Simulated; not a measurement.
# SiO2 (P3_121): Si_i (8-fold void), q = 0, part 3 of 3

How does the lattice of SiO2 (P3_121) respond to Si_i (8-fold void) at charge 0, and which states lie at the filling edge? The model is a cell of 72 host atoms with 1 Si put in.

Plane-wave PAW DFT, r2SCAN, HSE06 and PBE0 form with 0.4 exact exchange; relaxation and single points of a defect supercell.

So far. Step 4 (Single point): Under HSE06 at the zone centre alone, the highest filled state is spread over 6 of 73 atoms, and the lowest empty one, 3.96 eV above it, is spread over 9 of 73 atoms.

**5. Single point**

Level of this step: plane-wave PAW DFT, HSE06; single point of a supercell; PAW set soft_1.

The energy is taken again at one point at (¼, ¼, ¼), on the same structure.

The sampling is now one point at (¼, ¼, ¼).

File q0.hybq/input.yaml:

```yaml
crystal:
  checkpoint: "../q0.hrelax.run"
  host: checkpoint
basis:
  ecutwfc: 420
  xc_grid: 2
hamiltonian:
  xc: hse06
  pseudopotentials: { kind: paw, paw: { folder: soft_1 } }
kpoints:
  mp_grid: { grid: [1, 1, 1], shift: [0.25, 0.25, 0.25] }
scf:
  occupations: { method: fermi_dirac, width: 0.01 }
  max_iter: 60
output:
  forces: true
  charged_corrections:
    epsilon: [2.49, 2.49, 2.52]
    static_epsilon: [4.64, 4.64, 4.86]
    defect_position: [1.0, 0.173476, 0.083333]
  eigenvalues: true
checkpoint:
  read: "../q0.hrelax.run"
  write: "../q0.hybq.run"
  compress: false
  write_wavefunctions: false
  write_every: 100000
```

The run is started by

```sh
$ dft run input.yaml --threads 8 --pin off --max-ram 18841MiB --backend cpu --events-out ev --progress --plain --runs-dir out
```

Numbers of over 12 decimals in the logs are rounded to 6 here.

The log of the run:

```text
[...]
Warning: kpoints.mp_grid.shift: disabling space-group detection — at a shift other than 0 and half a step a hybrid functional's run that is held to the crystal's symmetry can end above its lowest state, and by default nothing tells of it, so the full k-mesh [...]
[...]
Crystal: 73 atoms, lattice volume = 908.797 Å³
Basis set: ecut = 420 eV, 17845 PW (Γ), exchange–correlation on 144×144×150 points (8 copies of the dense FFT grid, shifted against one another)
Bands: 267, of which v1, the nominal top of the filled ones, is band 194 counted from 1 (193 counted from 0)
Symmetry: 1 space group operations
k-points: 1
[...]
SCF iter   5: F=-43207.166007 eV  HF=-43207.166084 eV  |F-HF|=7.65e-5  |Δ(HF+E_count)|=   6.91e-4  Δρ=1.49e-4  dr2=1.45e-4  ethr=3.54e-8  ⟨swp⟩=4.0  Hψ=1207  notcnv=0  defer=3
SCF 1 stopped early in 5 iterations: F = -43207.166007 eV  dr2 = 1.45e-4
[...]
Frozen-core exchange: fock
[...]
Free energy (F): -43215.971946 eV
[...]
Internal energy: -43215.971946 eV  (E = F + TS)
E sigma→0 (E₀):  -43215.971946 eV
Fermi energy:    7.008943 eV
[...]
--- Forces (eV/Å), atoms counted from 1 ---
  atom   1  Si    -0.01057395    -0.01485774     0.01631015
  atom   2  Si     0.00529368     0.01277069    -0.01475888
  [... 3 atoms left out ...]
  atom   6  O      0.00230391     0.00919588     0.02540852
  atom   7  O      0.01540944     0.01124521     0.01104491
  [... 3 atoms left out ...]
  atom  11  Si    -0.00023732     0.00327849     0.01730904
  [... 1 atom left out ...]
  atom  13  O      0.00652479     0.01477394    -0.00568328
  [... 25 atoms left out ...]
  atom  39  Si     0.02627007    -0.00558544    -0.01435396
  [... 4 atoms left out ...]
  atom  44  O     -0.02447264    -0.00811451    -0.01926254
  [... 9 atoms left out ...]
  atom  54  O     -0.01862720     0.00532500    -0.00797510
  [... 4 atoms left out ...]
  atom  59  O     -0.02439279     0.00412995     0.00111836
  [... 13 atoms left out ...]
  atom  73  Si     0.02567699    -0.03105593    -0.00295195
  max |Σ_I F_I| component: 3.79e-4 eV/Å
--- Band table (eV) ---
[...]
```

It took 1.8 min on 8 threads of Arm Neoverse V2, shared host; peak memory 2.8 GiB.

Under HSE06 at one point at (¼, ¼, ¼) the largest force component on this structure is 0.03 eV/Å. Filled and empty levels lie 4.03 eV apart.

**6. Single point, PBE0 form with 0.4 exact exchange**

PBE0 form with 0.4 exact exchange on the same structure is run to see how far the result rests on the functional; the sampling changes too, to the zone centre alone, so differences hold both changes.

The sampling is now the zone centre alone.

q0.hyb2/input.yaml, as its differences from q0.hybq/input.yaml of step 5:

```diff
@@ -7,6 +7,6 @@
 hamiltonian:
-  xc: hse06
+  xc: { preset: pbe0, exx: 0.4 }
   pseudopotentials: { kind: paw, paw: { folder: soft_1 } }
 kpoints:
-  mp_grid: { grid: [1, 1, 1], shift: [0.25, 0.25, 0.25] }
+  mp_grid: { grid: [1, 1, 1] }
 scf:
@@ -23,3 +23,3 @@
   read: "../q0.hrelax.run"
-  write: "../q0.hybq.run"
+  write: "../q0.hyb2.run"
   compress: false
```

The log of the run:

```text
[...]
Warning: checkpoint.read: hamiltonian.xc differs: saved hse06, current {"exchange":"pbe","correlation":"pbe","exx":{"coeff":0.4,"omega":null}}; the SCF iterates under this deck's functional from the saved state
[...]
Crystal: 73 atoms, lattice volume = 908.797 Å³
Basis set: ecut = 420 eV, 17845 PW (Γ), exchange–correlation on 144×144×150 points (8 copies of the dense FFT grid, shifted against one another)
Bands: 267, of which v1, the nominal top of the filled ones, is band 194 counted from 1 (193 counted from 0)
Symmetry: 1 space group operations
[...]
k-points: 1
[...]
Frozen-core exchange: fock
[...]
SCF iter   6: F=-43236.433238 eV  HF=-43236.433247 eV  |F-HF|=8.62e-6  |Δ(HF+E_count)|=   1.12e-4  Δρ=3.53e-5  dr2=2.89e-5  ethr=1.86e-8  ⟨swp⟩=4.0  Hψ=801  notcnv=0
SCF 1 stopped early in 6 iterations: F = -43236.433238 eV  dr2 = 2.89e-5
[...]
Free energy (F): -43236.433055 eV
[...]
Internal energy: -43236.433055 eV  (E = F + TS)
E sigma→0 (E₀):  -43236.433055 eV
Fermi energy:    6.853924 eV
[...]
--- Forces (eV/Å), atoms counted from 1 ---
  atom   1  Si     0.12216316     0.01660776     0.00747919
  atom   2  Si    -0.01139649    -0.03017376     0.04900122
  [... 3 atoms left out ...]
  atom   6  O      0.11405988    -0.07337146    -0.00649949
  atom   7  O      0.11663276    -0.04216678    -0.01387574
  [... 3 atoms left out ...]
  atom  11  Si     0.03274399    -0.00670445    -0.04824154
  [... 1 atom left out ...]
  atom  13  O     -0.21326424     0.06413619     0.14058822
  [... 25 atoms left out ...]
  atom  39  Si    -0.07539720    -0.09449154    -0.00709123
  [... 4 atoms left out ...]
  atom  44  O      0.05259847     0.21762872    -0.14300909
  [... 9 atoms left out ...]
  atom  54  O      0.00816042    -0.13395097     0.01052567
  [... 4 atoms left out ...]
  atom  59  O     -0.01991068    -0.12340516     0.01176326
  [... 13 atoms left out ...]
  atom  73  Si    -0.08301153     0.13985252     0.00025364
  max |Σ_I F_I| component: 2.57e-4 eV/Å
--- Band table (eV) ---
[...]
```

The job ended after 50 s (8 threads; peak memory 2.3 GiB).

Under PBE0 form with 0.4 exact exchange at the zone centre alone the largest force component on this structure is 0.27 eV/Å, so it isn't at rest in these settings. Filled and empty levels lie 5.95 eV apart, against 3.96 eV under HSE06 at the same k-points.

**7. What came out**

| Property | Result |
| --- | --- |
| charge | 0 |
| total moment | none, the run has no spin polarisation |
| energy gained in the first finished relaxation of this state as set up | 7.28 eV, from the start as set up |
| largest displacement from the places given at the start (HSE06) | 0.42 Å, counted against the far atoms |
| neighbours of Si73 (HSE06) | O 1.91, O 1.91, Si 2.40, Si 2.40, O 2.70, O 2.70 Å |
| highest filled state at the first k-point | spread over 6 of 73 atoms |
| lowest empty state at the first k-point | 3.96 eV above it, spread over 9 of 73 atoms |

What this shows: At charge 0 the cell relaxes by 7.28 eV from its start (a figure that depends in part on that start) in its first finished relaxation; after the last one (HSE06) atoms stand up to 0.42 Å from the places given at the start; at the first k-point the highest filled state is spread over 6 of 73 atoms and the lowest empty one lies 3.96 eV above it. The energy fell by 7.276 eV from the randomly displaced start; against the sites as typed, O13 ends farthest off, by 0.43 Å, once the mean shift is taken out. Under HSE06, from the first step to the last the energy fell by 0.033 eV, and the largest move was 0.10 Å (O59 and 1 other atom alike). What this leaves open: sampling at the zone centre alone can move energies of charged and open-shell states by tenths of an eV or more in cells of this size; the structures are those of HSE06; force components of up to 0.27 eV/Å remain in a run at the final settings.

[Logs are printed without paths, hosts, clocks, repeated set-up lines and the standing remarks that a program may print on its own settings, such as how far it seeks lower states.]

[Hosts, paths, dates, database ids (printed as entryN), source tags and the programs' standing remarks are cut or masked in the printed files.]

[A defect's name tells the site on which it was built; relaxed atoms can leave that site.]

[For some hosts the program warned that the k-mesh of the response run may be too coarse for force constants and the static dielectric constant; such warnings are not shown here.]
